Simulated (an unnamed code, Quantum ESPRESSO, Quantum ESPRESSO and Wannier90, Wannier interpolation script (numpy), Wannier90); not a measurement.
# CrO2: anomalous Hall and Nernst conductivities from Wannier functions

Aim: the intrinsic anomalous Hall and Nernst conductivities of CrO2, and how far they are converged.

Calculated with Quantum ESPRESSO and Wannier90; PBE, plane waves, spinors with spin–orbit coupling; Wannier interpolation.

### Step 1. Set-up

Symmetry: P4_2/mnm, No. 136, tetragonal system. The conventional cell has a = 4.421 Å, b = 4.421 Å, c = 2.917 Å, α = 90.00°, β = 90.00°, γ = 90.00°. Nearest to Cr lie 6 O at 1.88 to 1.92 Å. Nearest to O lie 3 Cr at 1.88 to 1.92 Å. Farther neighbours and most contacts between anions are not listed.

Coordinates:

```cif
data_structure
_symmetry_space_group_name_H-M 'P4_2/mnm'
_symmetry_Int_Tables_number 136
_cell_length_a 4.4210
_cell_length_b 4.4210
_cell_length_c 2.9170
_cell_angle_alpha 90.000
_cell_angle_beta 90.000
_cell_angle_gamma 90.000
_cell_volume 57.01
loop_
_atom_site_label
_atom_site_type_symbol
_atom_site_symmetry_multiplicity
_atom_site_Wyckoff_symbol
_atom_site_fract_x
_atom_site_fract_y
_atom_site_fract_z
_atom_site_occupancy
Cr1 Cr 2 a 0.00000 0.00000 0.00000 1
O1 O 4 f 0.30100 0.30100 0.00000 1
```

The cell is taken from the Crystallography Open Database. 

### Step 2. SCF on spinors

Without spin–orbit coupling the anomalous Hall conductivity of a collinear magnet vanishes, so the run uses two-component states. It also sets the energy scale for the windows of the Wannier step. With the coupling on, the direction of the moments lowers the symmetry and decides which components may be finite.

Starting order: parallel moments, majority spin along (1.00, 0.00, 0.00).

Input file scf.in:

```
&control
  calculation = 'scf', prefix = 'w', outdir = './tmp', pseudo_dir = './pseudo'
/
&system
  ibrav = 0, nat = 6, ntyp = 2
  ecutwfc = 71
  occupations = 'smearing', smearing = 'fd', degauss = 0.003675
  nbnd = 75
  noncolin = .true., lspinorb = .true.
  starting_magnetization(1) = 0.321, angle1(1) = 90.0000, angle2(1) = 0.0000
/
&electrons
  conv_thr = 1e-09, mixing_beta = 0.4, mixing_mode = 'plain', electron_maxstep = 100
/
CELL_PARAMETERS angstrom
 4.42100000 0.00000000 0.00000000
 0.00000000 4.42100000 0.00000000
 0.00000000 0.00000000 2.91700000
ATOMIC_SPECIES
 Cr 1.0 Cr.upf
 O 1.0 O.upf
ATOMIC_POSITIONS crystal
 Cr 0.00000000 0.00000000 0.00000000
 Cr 0.50000000 0.50000000 0.50000000
 O 0.30100000 0.30100000 0.00000000
 O 0.19900000 0.80100000 0.50000000
 O 0.69900000 0.69900000 0.00000000
 O 0.80100000 0.19900000 0.50000000
K_POINTS automatic
 4 4 6 0 0 0
```

Launch:

```bash
OMP_NUM_THREADS=1 mpirun -n 8 pw.x -nk 8 -in scf.in > scf.out
```

The log of the run:

```text
[excerpt: banner, timings and solver notes left out]
Program PWSCF v.7.5 starts
     bravais-lattice index     =            0
     lattice parameter (alat)  =       8.3545  a.u.
     unit-cell volume          =     384.7460 (a.u.)^3
     number of atoms/cell      =            6
     number of atomic types    =            2
     number of electrons       =        52.00
     number of Kohn-Sham states=           75
     kinetic-energy cutoff     =      71.0000  Ry
     charge density cutoff     =     284.0000  Ry
     scf convergence threshold =      1.0E-09
     mixing beta               =       0.4000
     number of iterations used =            8  plain     mixing
     Exchange-correlation= PBE
                           (   1   4   3   4   0   0   0)
     Noncollinear calculation with spin-orbit
     celldm(1)=   8.354479  celldm(2)=   0.000000  celldm(3)=   0.000000
     celldm(4)=   0.000000  celldm(5)=   0.000000  celldm(6)=   0.000000
     crystal axes: (cart. coord. in units of alat)
               a(1) = (   1.000000   0.000000   0.000000 )
               a(2) = (   0.000000   1.000000   0.000000 )
               a(3) = (   0.000000   0.000000   0.659805 )
     reciprocal axes: (cart. coord. in units 2 pi/alat)
               b(1) = (  1.000000  0.000000  0.000000 )
               b(2) = (  0.000000  1.000000  0.000000 )
               b(3) = (  0.000000  0.000000  1.515598 )
     PseudoPot. # 1 for Cr read from file:
     ./pseudo/Cr.upf
     Pseudo is Norm-conserving + core correction, Zval = 14.0
     Generated using ONCVPSP code by D. R. Hamann
     PseudoPot. # 2 for O  read from file:
     ./pseudo/O.upf
     Pseudo is Norm-conserving + core correction, Zval =  6.0
     Generated using ONCVPSP code by D. R. Hamann
     atomic species   valence    mass     pseudopotential
     Cr               14.00     1.00000     Cr( 1.00)
     O                 6.00     1.00000     O ( 1.00)
      8 Sym. Ops., with inversion, found ( 4 have fractional translation)
   Cartesian axes
     site n.     atom                  positions (alat units)
         1        Cr     tau(   1) = (   0.0000000   0.0000000   0.0000000  )
         2        Cr     tau(   2) = (   0.5000000   0.5000000   0.3299027  )
         3        O      tau(   3) = (   0.3010000   0.3010000   0.0000000  )
         4        O      tau(   4) = (   0.1990000   0.8010000   0.3299027  )
         5        O      tau(   5) = (   0.6990000   0.6990000   0.0000000  )
         6        O      tau(   6) = (   0.8010000   0.1990000   0.3299027  )
[... cut ...]
   -33.7167 -33.7110 -31.9843 -31.9677 -31.6428 -31.6248 -31.2362 -31.2362
    -7.5019  -7.5017  -7.4193  -7.4193  -7.1099  -7.0992  -7.0120  -7.0024
     4.4868   4.4923   4.6250   4.6394   4.7979   4.7988   4.9360   4.9472
     5.8736   5.8762   6.2263   6.2304   6.9644   6.9840   7.1704   7.1912
     7.5463   7.5466   7.9207   7.9218   8.8097   8.8112   8.8710   8.8748
    10.1226  10.1440  10.3248  10.3293  11.3538  11.3778  12.2243  12.2396
    13.1309  13.1364  13.1613  13.1732  13.3065  13.3159  14.4476  14.4484
    14.6775  14.6776  15.7632  15.7685  22.4593  22.4598  22.5886  22.5898
    24.6835  24.6946  25.0453
          k =-0.5000 0.2500 0.7578 (  3876 PWs)   bands (ev):
   -62.6788 -62.6788 -60.3130 -60.3130 -34.5155 -34.5037 -34.1708 -34.1648
   -33.7338 -33.7276 -31.9903 -31.9703 -31.6490 -31.6260 -31.2623 -31.2611
    -7.3484  -7.3457  -7.2550  -7.2525  -7.1153  -7.1005  -7.0224  -7.0088
     4.1607   4.1673   4.4961   4.5016   4.8296   4.8446   5.0854   5.1012
     5.8197   5.8203   6.1745   6.1774   6.7045   6.7230   6.8666   6.8874
     7.8463   7.8509   8.1725   8.1804   8.9568   8.9654   9.0218   9.0273
     9.8548   9.8764  10.1501  10.1515  11.4980  11.5225  11.9732  11.9896
    12.9426  12.9455  13.3138  13.3250  13.3829  13.4095  14.2741  14.2852
    14.8339  14.8357  15.8953  15.9037  22.6095  22.6183  22.7744  22.7804
    24.2627  24.2664  24.5685
     the Fermi energy is    10.8560 ev
!    total energy              =    -488.47192547 Ry
     estimated scf accuracy    <          2.1E-10 Ry
     smearing contrib. (-TS)   =      -0.00108996 Ry
     internal energy E=F+TS    =    -488.47083551 Ry
     The total energy is F=E-TS. E is the sum of the following terms:
     one-electron contribution =    -195.66019710 Ry
     hartree contribution      =     124.87018080 Ry
     xc contribution           =     -86.04446584 Ry
     ewald contribution        =    -331.63635336 Ry
     total magnetization       =     4.00     0.00     0.00 Bohr mag/cell
     absolute magnetization    =     4.76 Bohr mag/cell
     convergence has been achieved in  14 iterations
     XML data file, charge density, pseudopotentials, collected wavefunctions
     Called by init_run:
     Called by electrons:
     Called by c_bands:
     Called by *egterg:
     Called by h_psi:
                                        0.00s GPU  (     273 calls)
     General routines
     Parallel routines
=------------------------------------------------------------------------------=
   JOB DONE.
=------------------------------------------------------------------------------=
=------------------------------------------------------------------------------=
   JOB DONE.
=------------------------------------------------------------------------------=
```

The job ended after 76 s (8 MPI ranks of Arm Neoverse V1, shared host).

Read from the output:

```yaml
fermi_energy: 10.86 eV
magnetization: 4, 0, 0 μB
absolute_magnetization: 4.76 μB
```

Spin moment in the sphere by atom:

| atom | x (μB) | y (μB) | z (μB) | size |
| --- | --- | --- | --- | --- |
| Cr1 | 1.75 | 0.00 | 0.00 | 1.75 |
| Cr2 | 1.75 | 0.00 | 0.00 | 1.75 |
| O3 | -0.08 | 0.00 | 0.00 | 0.08 |
| O4 | -0.08 | 0.00 | 0.00 | 0.08 |
| O5 | -0.08 | 0.00 | 0.00 | 0.08 |
| O6 | -0.08 | 0.00 | 0.00 | 0.08 |

The run ends ferromagnetic, in the typed pattern.

### Step 3. States along a path

A path that lies mostly off the mesh serves as the test of the interpolation.

Input file bands.in:

```
&control
  calculation = 'bands', prefix = 'w', outdir = './tmp', pseudo_dir = './pseudo', verbosity = 'low'
/
&system
  ibrav = 0, nat = 6, ntyp = 2
  ecutwfc = 71
  occupations = 'smearing', smearing = 'fd', degauss = 0.003675
  nbnd = 75
  noncolin = .true., lspinorb = .true.
  starting_magnetization(1) = 0.321, angle1(1) = 90.0000, angle2(1) = 0.0000
/
&electrons
  conv_thr = 1e-09, mixing_beta = 0.4, mixing_mode = 'plain', electron_maxstep = 100, diago_full_acc = .true.
/
CELL_PARAMETERS angstrom
 4.42100000 0.00000000 0.00000000
 0.00000000 4.42100000 0.00000000
 0.00000000 0.00000000 2.91700000
ATOMIC_SPECIES
 Cr 1.0 Cr.upf
 O 1.0 O.upf
ATOMIC_POSITIONS crystal
 Cr 0.00000000 0.00000000 0.00000000
 Cr 0.50000000 0.50000000 0.50000000
 O 0.30100000 0.30100000 0.00000000
 O 0.19900000 0.80100000 0.50000000
 O 0.69900000 0.69900000 0.00000000
 O 0.80100000 0.19900000 0.50000000
K_POINTS crystal_b
6
 0.00000000 0.00000000 0.00000000 10
 0.00000000 0.50000000 0.00000000 10
 0.50000000 0.50000000 0.00000000 10
 0.00000000 0.00000000 0.00000000 10
 0.00000000 0.00000000 0.50000000 10
 0.00000000 0.50000000 0.50000000 10
```

Launch:

```bash
OMP_NUM_THREADS=1 mpirun -n 8 pw.x -nk 8 -in bands.in > bands.out
```

The log of the run:

```text
[excerpt: banner, timings and solver notes left out]
[banner, memory and clock lines left out]
     bravais-lattice index     =            0
     lattice parameter (alat)  =       8.3545  a.u.
     unit-cell volume          =     384.7460 (a.u.)^3
     number of atoms/cell      =            6
     number of atomic types    =            2
     number of electrons       =        52.00
     number of Kohn-Sham states=           75
     kinetic-energy cutoff     =      71.0000  Ry
     charge density cutoff     =     284.0000  Ry
     Exchange-correlation= PBE
[...]
4.1146   4.1146   4.5160   4.5160   5.1692   5.1692   5.5940   5.5940
     5.9006   5.9006   5.9663   5.9663   7.0562   7.0562   7.0725   7.0725
     7.2859   7.2859   7.7416   7.7416   8.7605   8.7605   8.9689   8.9689
     9.3929   9.3929  10.1446  10.1446  11.7354  11.7354  11.7943  11.7943
    12.5464  12.5464  13.2978  13.2978  13.5811  13.5811  14.0563  14.0563
    15.2078  15.2078  16.2558  16.2558  22.9833  22.9833  23.1546  23.1546
    24.6840  24.6840  24.8863
     XML data file, pseudopotentials, collected wavefunctions
                                        0.00s GPU  (     276 calls)
                                        0.00s GPU  (     276 calls)
```

Wall time 60 s (8 MPI ranks); 7.9 min of CPU time.

### Step 4. Non-self-consistent run

This interface needs every point of a uniform mesh, without symmetry, and many empty states for the outer window.

Input file nscf.in:

```
&control
  calculation = 'nscf', prefix = 'w', outdir = './tmp', pseudo_dir = './pseudo', verbosity = 'low'
/
&system
  ibrav = 0, nat = 6, ntyp = 2
  ecutwfc = 71
  occupations = 'smearing', smearing = 'fd', degauss = 0.003675
  nbnd = 102
  noncolin = .true., lspinorb = .true.
  starting_magnetization(1) = 0.321, angle1(1) = 90.0000, angle2(1) = 0.0000
  nosym = .true., noinv = .true.
/
&electrons
  conv_thr = 1e-09, mixing_beta = 0.4, mixing_mode = 'plain', electron_maxstep = 100, diago_full_acc = .true.
/
CELL_PARAMETERS angstrom
 4.42100000 0.00000000 0.00000000
 0.00000000 4.42100000 0.00000000
 0.00000000 0.00000000 2.91700000
ATOMIC_SPECIES
 Cr 1.0 Cr.upf
 O 1.0 O.upf
ATOMIC_POSITIONS crystal
 Cr 0.00000000 0.00000000 0.00000000
 Cr 0.50000000 0.50000000 0.50000000
 O 0.30100000 0.30100000 0.00000000
 O 0.19900000 0.80100000 0.50000000
 O 0.69900000 0.69900000 0.00000000
 O 0.80100000 0.19900000 0.50000000
K_POINTS crystal
36
 0.0000000000 0.0000000000 0.0000000000 0.02777778
 0.0000000000 0.0000000000 0.2500000000 0.02777778
 0.0000000000 0.0000000000 0.5000000000 0.02777778
 ... (the rest of the uniform mesh)
```

Launch:

```bash
OMP_NUM_THREADS=1 mpirun -n 8 pw.x -nk 8 -in nscf.in > nscf.out
```

The log of the run:

```text
[excerpt: banner, timings and solver notes left out]
[banner, memory and clock lines left out]
     bravais-lattice index     =            0
     lattice parameter (alat)  =       8.3545  a.u.
     unit-cell volume          =     384.7460 (a.u.)^3
     number of atoms/cell      =            6
     number of atomic types    =            2
     number of electrons       =        52.00
     number of Kohn-Sham states=          102
     kinetic-energy cutoff     =      71.0000  Ry
     charge density cutoff     =     284.0000  Ry
[...]
14.7543  15.1104  15.2367  15.8357  21.6446  21.7920  22.9079  22.9891
    23.9118  24.3491  25.0333  25.4097  25.4394  25.7328  25.8717  26.0488
    27.1070  27.6700  27.8007  28.0828  28.1784  28.4954  28.9186  29.0890
    30.0234  30.4636  30.9742  31.5396  31.7515  32.4775  34.6282  34.8224
    35.1299  35.3027  35.4457  35.8122  36.8264  37.2557
     the Fermi energy is    10.8118 ev
     (compare with:    10.8560 eV, computed in scf)
     XML data file, pseudopotentials, collected wavefunctions
                                        0.00s GPU  (     198 calls)
                                        0.00s GPU  (     198 calls)
```

It took 63 s on 8 MPI ranks.

### Step 5. The interface to Wannier90

Overlaps between neighbouring points give spreads and the position operator; the spin matrices serve the spin current.

Input file pw2wan.in:

```
&inputpp
  outdir = './tmp', prefix = 'w', seedname = 'w'
  write_mmn = .true., write_amn = .true., write_spn = .true., spn_formatted = .true.
/
```

Launch:

```bash
OMP_NUM_THREADS=1 mpirun -n 8 pw2wannier90.x -in pw2wan.in > pw2wannier90.out
```

The log of the run:

```text
[excerpt: banner, timings and solver notes left out]
[banner, memory and clock lines left out]
     Reading nscf_save data
     ./tmp/w.save/
     IMPORTANT: XC functional enforced from input :
     Exchange-correlation= PBE
                           (   1   4   3   4   0   0   0)
     Any further DFT definition will be discarded
     Please, verify this is what you really want
     Check: negative core charge=   -0.000007
     Reading collected, re-writing distributed wavefunctions
      Spin CASE ( non-collinear )
  Wannier mode is: standalone
  -----------------
[...]
0.000000    0.000000    0.000000  0  1  1    1.000000
[... cut ...]
  *** Compute  A projections
  Number of local k points =       36
  AMN calculated
  ---------------
  *** Compute  M
  ---------------
  Number of local k points =       36
  MMN calculated
  ------------------
  *** Compute  Spin
  ------------------
  Number of local k points =       36
  SPIN calculated
  *** Orbital terms are not computed
  *** SHC terms are not computed
  ----------------
  *** Write bands
  ----------------
  *** Plot info is not printed
  *** Parity info is not printed
  ------------
  *** Stop pp
  ------------
     Internal routines:
     Internal routines:
```

Wall time 18 s (8 MPI ranks).

[end of part 1 of 3]

[Logs and program files are shortened in this print: banners, set-up blocks, solver, clock and traceback lines can be left out without a mark of their own.]

[Logs are printed without paths, hosts, clocks, repeated set-up lines and the standing remarks that a program may print on its own settings, such as how far it seeks lower states.]

[Hosts, paths, dates, database ids (printed as entryN), source tags and the programs' standing remarks are cut or masked in the printed files.]

[Where a cell is said to come from a database of computed structures, the database is the Materials Project.]

[Lattice constants of own cells that a recipe calls measured were typed without a cited source.]
